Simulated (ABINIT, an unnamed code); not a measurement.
# NaAsF6 (R-3): one GW calculation in two programs, part 3 of 3

Wanted: a cross-check of GW on NaAsF6 (R-3) between programs and kinds of potentials.

ABINIT 10.8.3 and the unnamed code; PBEsol and many-body steps on it, plane waves. Known limits of the many-body steps: not at the basis limit; no spin-orbit coupling; coarse k mesh.

So far. Step 6 (ABINIT, norm-conserving, contour deformation): Against G0W0 in ABINIT (2×2×2 mesh, 107 bands, screening to 114.3 eV, Godby-Needs plasmon pole), the gap moves by −0.076 eV. Step 7 (unnamed code, norm-conserving, Godby-Needs plasmon pole): Against G0W0 in ABINIT (2×2×2 mesh, 107 bands, screening to 114.3 eV, Godby-Needs plasmon pole), the gap moves by +0.227 eV.

### Step 8. The unnamed code, PAW, contour deformation

This step: G0W0 on PBEsol, plane waves, PAW.

File input.yaml:

```yaml
crystal:
  lattice:
    - [2.5483170259, 1.4712715209, 4.7072945667]
    - [-2.5483170259, 1.4712715209, 4.7072945667]
    - [0.0, -2.9425430418, 4.7072945667]
  atoms:
    - { symbol: Na, position: [0.5, 0.5, 0.5] }
    - { symbol: As, position: [0.0, 0.0, 0.0] }
    - { symbol: F, position: [0.34813051, 0.07607174, 0.79001228] }
    - { symbol: F, position: [0.79001228, 0.34813051, 0.07607174] }
    - { symbol: F, position: [0.07607174, 0.79001228, 0.34813051] }
    - { symbol: F, position: [0.65186949, 0.92392826, 0.20998772] }
    - { symbol: F, position: [0.20998772, 0.65186949, 0.92392826] }
    - { symbol: F, position: [0.92392826, 0.20998772, 0.65186949] }
kpoints:
  mp_grid: { grid: [2, 2, 2] }
hamiltonian:
  xc: pbesol
scf:
  occupations: { method: fixed }
gw:
  n_empty_bands: 70
  ecut_chi: 114.29
  qp_bands: [v2, c2]
  qp_kpoints: [[0.5, 0.5, 0.0], [0.0, 0.0, 0.0]]
  screening: { model: contour_deformation }
```

Launch:

```bash
$ dft run input.yaml --threads 4 --pin off --max-ram 7372MiB --backend cpu --events-out ev --progress --plain --runs-dir out
```

Numbers of over 12 decimals in the logs are rounded to 6 here.

The log of the run:

```text
[...]
Crystal: 8 atoms, lattice volume = 105.893 Å³
Basis set: ecut = 420 eV, 2097 PW (Γ)
Bands: 41, of which v1, the nominal top of the filled ones, is band 33 counted from 1 (32 counted from 0)
Symmetry: 6 space group operations
[...]
k-points: 4 of 8
[...]
SCF iter   1: F=—  HF=-11093.996490 eV  |F-HF|=—  |Δ(HF+E_count)|=         —  Δρ=1.21e-2  dr2=9.39e-2  ethr=1.77e-3  ⟨swp⟩=4.2  Hψ=663  notcnv=0  defer=24
[...]
SCF iter   7: F=-11093.967393 eV  HF=-11093.967393 eV  |F-HF|=1.52e-8  |Δ(HF+E_count)|=   2.13e-7  Δρ=2.79e-6  dr2=9.17e-9  ethr=1.52e-10  ⟨swp⟩=8.0  Hψ=568  notcnv=0
SCF 1 converged in 7 iterations: F = -11093.967393 eV  dr2 = 9.17e-9
[...]
NSCF: frozen V_eff on 4 k-points
G₀W₀ screening: q 1/4
[... further progress lines ...]
[...]
SCF converged after 7 iterations
Free energy (F): -11093.967393 eV
[...]
Internal energy: -11093.967393 eV  (E = F + TS)
E sigma→0 (E₀):  -11093.967393 eV
Fermi energy:    -0.113022 eV
[...]
--- Band table (eV) ---
  k-point 0: bands = [... 29 lower, -0.5976, -0.4706, -0.1915, -0.1915, 5.5633, 10.4126, 11.6283, 12.2368, ... 4 higher]
  k-point 1: bands = [... 29 lower, -0.6801, -0.2136, -0.1717, -0.1353, 6.3918, 10.4545, 11.8526, 11.9093, ... 4 higher]
  k-point 2: bands = [... 29 lower, -0.7180, -0.2442, -0.2080, -0.1130, 6.4906, 10.9799, 11.7542, 12.0245, ... 4 higher]
  k-point 3: bands = [... 29 lower, -0.6448, -0.3771, -0.1601, -0.1601, 6.3540, 9.9485, 11.9172, 12.3819, ... 4 higher]
--- G₀W₀: contour deformation, 5 samples at zero and on the imaginary axis and 1 off it, 8 q-points, 70 empty bands' worth ---
[...]
0    32     -0.1915   -32.5986     6.0696   -24.2286  0.8010    -2.5507    -2.4919  root
     0    33     -0.1915   -32.5986     6.0696   -24.2286  0.8010    -2.5507    -2.4919  root
     0    34      5.5633   -14.7636    -2.2732   -20.0031  0.8649     8.5753     8.5295  root
     0    35     10.4126    -8.5026    -2.7448   -13.6445  0.8751    12.8475    12.8097  root
     2    32     -0.2080   -32.5040     6.0498   -24.1501  0.8015    -2.5710    -2.5121  root
     2    33     -0.1130   -32.6899     6.0611   -24.3425  0.8014    -2.4568    -2.3993  root
     2    34      6.4906   -18.1047    -2.2945   -23.9646  0.8495    10.1325    10.0559  root
     2    35     10.9799    -9.3393    -2.7686   -14.5529  0.8702    13.4575    13.4249  root
```

It took 3.3 s on 4 threads of Arm Neoverse V1, shared host; peak memory 0.43 GiB.

Numbers from this step:

| Item | Value |
| --- | --- |
| G0W0 gap on the points computed | 10.93 eV |
| starting gap on the mesh | 5.676 eV |
| Z at the valence top | 0.8014 |
| Z at the conduction bottom | 0.8649 |
| k of the valence top | 0, -0.5, -0.5 |
| k of the conduction bottom | 0, 0, 0 |
| gap by the linearised equation | 11.03 eV |

Against G0W0 in ABINIT (2×2×2 mesh, 107 bands, screening to 114.3 eV, contour deformation), the gap moves by +0.357 eV.

### Step 9. The unnamed code, norm-conserving, contour deformation

This step: G0W0 on PBEsol, plane waves, norm-conserving pseudopotentials.

Changes to input.yaml since step 8:

```diff
@@ -18,2 +18,3 @@
   xc: pbesol
+  pseudopotentials: { kind: nc, accuracy: stringent }
 scf:
@@ -26 +27,4 @@
   screening: { model: contour_deformation }
+  pair_densities: pseudo
+basis:
+  ecutwfc: 1197.3
```

The log of the run:

```text
[...]
Crystal: 8 atoms, lattice volume = 105.893 Å³
Basis set: ecut = 1197.3 eV, 9975 PW (Γ)
Bands: 45, of which v1, the nominal top of the filled ones, is band 37 counted from 1 (36 counted from 0)
Symmetry: 6 space group operations
[...]
k-points: 4 of 8
[...]
0    38      5.7772   -13.4958    -2.2360   -18.4753  0.8653     8.5596     8.5206  root
     0    39     10.6775    -7.5659    -2.7303   -12.5702  0.8765    12.9855    12.9515  root
     2    36      0.0660   -31.1674     5.9386   -22.8149  0.8045    -2.4144    -2.3480  root
     2    37      0.1605   -31.3329     5.9481   -22.9887  0.8045    -2.3004    -2.2355  root
     2    38      6.6775   -16.4900    -2.2456   -22.0542  0.8511    10.0621     9.9961  root
     2    39     11.2539    -8.3259    -2.7832   -13.5029  0.8717    13.6786    13.6476  root
[key lines of the parts left out:]
SCF converged after 9 iterations
Free energy (F): -13558.560031 eV
Fermi energy:    0.160549 eV
```

The job ended after 9 s (4 threads; peak memory 0.84 GiB).

This step gave:

| Quantity | Value |
| --- | --- |
| G0W0 gap on the points computed | 10.76 eV |
| starting gap on the mesh | 5.617 eV |
| k of the valence top | 0, -0.5, -0.5 |
| k of the conduction bottom | 0, 0, 0 |
| gap by the linearised equation | 10.86 eV |

Against G0W0 in ABINIT (2×2×2 mesh, 107 bands, screening to 114.3 eV, contour deformation), the gap moves by +0.184 eV.

### Step 10. Side by side

Times are wall times on the hardware named with each run, good to a factor of about two. A run's time includes the screening step that it read.

| run | mesh | bands | screening cutoff (eV) | DFT gap (eV) | gap on the mesh (eV) | direct (eV) | ε∞ used | time |
| --- | --- | --- | --- | --- | --- | --- | --- | --- |
| ABINIT, norm-conserving, Godby-Needs plasmon pole | 2×2×2 | 107 | 114.3 | 5.618 | 10.648 | 10.744 | 1.86 | - |
| ABINIT, norm-conserving, contour deformation | 2×2×2 | 107 | 114.3 | 5.618 | 10.572 | 10.666 | 1.86 | - |
| unnamed code, norm-conserving, Godby-Needs plasmon pole | 2×2×2 | 107 | 114.29 | 5.617 | 10.875 | - | 1.87 | 9.1 s |
| unnamed code, PAW, contour deformation | 2×2×2 | 103 | 114.29 | 5.676 | 10.929 | - | 1.87 | 3.3 s |
| unnamed code, norm-conserving, contour deformation | 2×2×2 | 107 | 114.29 | 5.617 | 10.756 | - | 1.87 | 9 s |

### Step 11. What came out

- ABINIT, norm-conserving, Godby-Needs plasmon pole: 10.648 eV
- ABINIT, norm-conserving, contour deformation: 10.572 eV
- unnamed code, norm-conserving, Godby-Needs plasmon pole: 10.875 eV
- unnamed code, PAW, contour deformation: 10.929 eV
- unnamed code, norm-conserving, contour deformation: 10.756 eV
- known limits: not at the basis limit; no spin-orbit coupling; coarse k mesh

unnamed code, norm-conserving, Godby-Needs plasmon pole lies +0.227 eV from ABINIT, norm-conserving, Godby-Needs plasmon pole; the starts differ by −0.001 eV and the shifts by +0.228 eV. The unnamed code solves the quasiparticle equation for its root while ABINIT linearises it; linearised, the unnamed code gives 10.931 eV, +0.283 eV from ABINIT. The unnamed code, PAW, contour deformation lies +0.357 eV from ABINIT, norm-conserving, contour deformation; the starts differ by +0.059 eV and the shifts by +0.298 eV. The unnamed code solves the quasiparticle equation for its root while ABINIT linearises it; linearised, the unnamed code gives 11.032 eV, +0.460 eV from ABINIT. The unnamed code, norm-conserving, contour deformation lies +0.184 eV from ABINIT, norm-conserving, contour deformation; the starts differ by −0.001 eV and the shifts by +0.185 eV. The unnamed code solves the quasiparticle equation for its root while ABINIT linearises it; linearised, the unnamed code gives 10.860 eV, +0.288 eV from ABINIT. Rows with PAW differ in potentials and in the treatment of core-valence exchange; only pairs with norm-conserving files and the same frequency model test the programs themselves. The unnamed code builds its density on the GW mesh itself and its time holds the whole chain; ABINIT read a density from a denser mesh. Bands and cutoff are finite, so the gap is not at the basis limit. The miss can reach some tenths of an eV and take either sign; the mesh is an error of its own. In the G0W0 runs levels were corrected at 2 k points alone, so a gap called «on the mesh» is the least over those, and an edge elsewhere would be missed. The 2×2×2 mesh is coarse for this cell (its supercell is 11 Å along the shortest edge). The RPA ε∞ on it, from the PBEsol start, is 1.86 and 1.87; such meshes misread the long-range screening, most where the gap is narrow. The many-body steps are scalar-relativistic: spin-orbit coupling is not in them.

[Paths, hosts, dates, memory and timing lines, banners, echoed tables and standing remarks are left out of the program output.]

[Logs are printed without paths, hosts, clocks, repeated set-up lines and the standing remarks that a program may print on its own settings, such as how far it seeks lower states.]

[Runs of the session that timed out or met a known fault of the program may be left out.]

[Hosts, paths, dates, database ids (printed as entryN), source tags and the programs' standing remarks are cut or masked in the printed files.]

[G0W0 gaps are taken among the corrected bands and points alone; a level outside them can change the order at an edge.]

[Where the unnamed code stands beside ABINIT at settings called matched, ABINIT's density can come from a denser mesh and the files from another edition; pairs whose starting gaps differed by over 0.03 eV were left out, so agreement reads better than it is.]
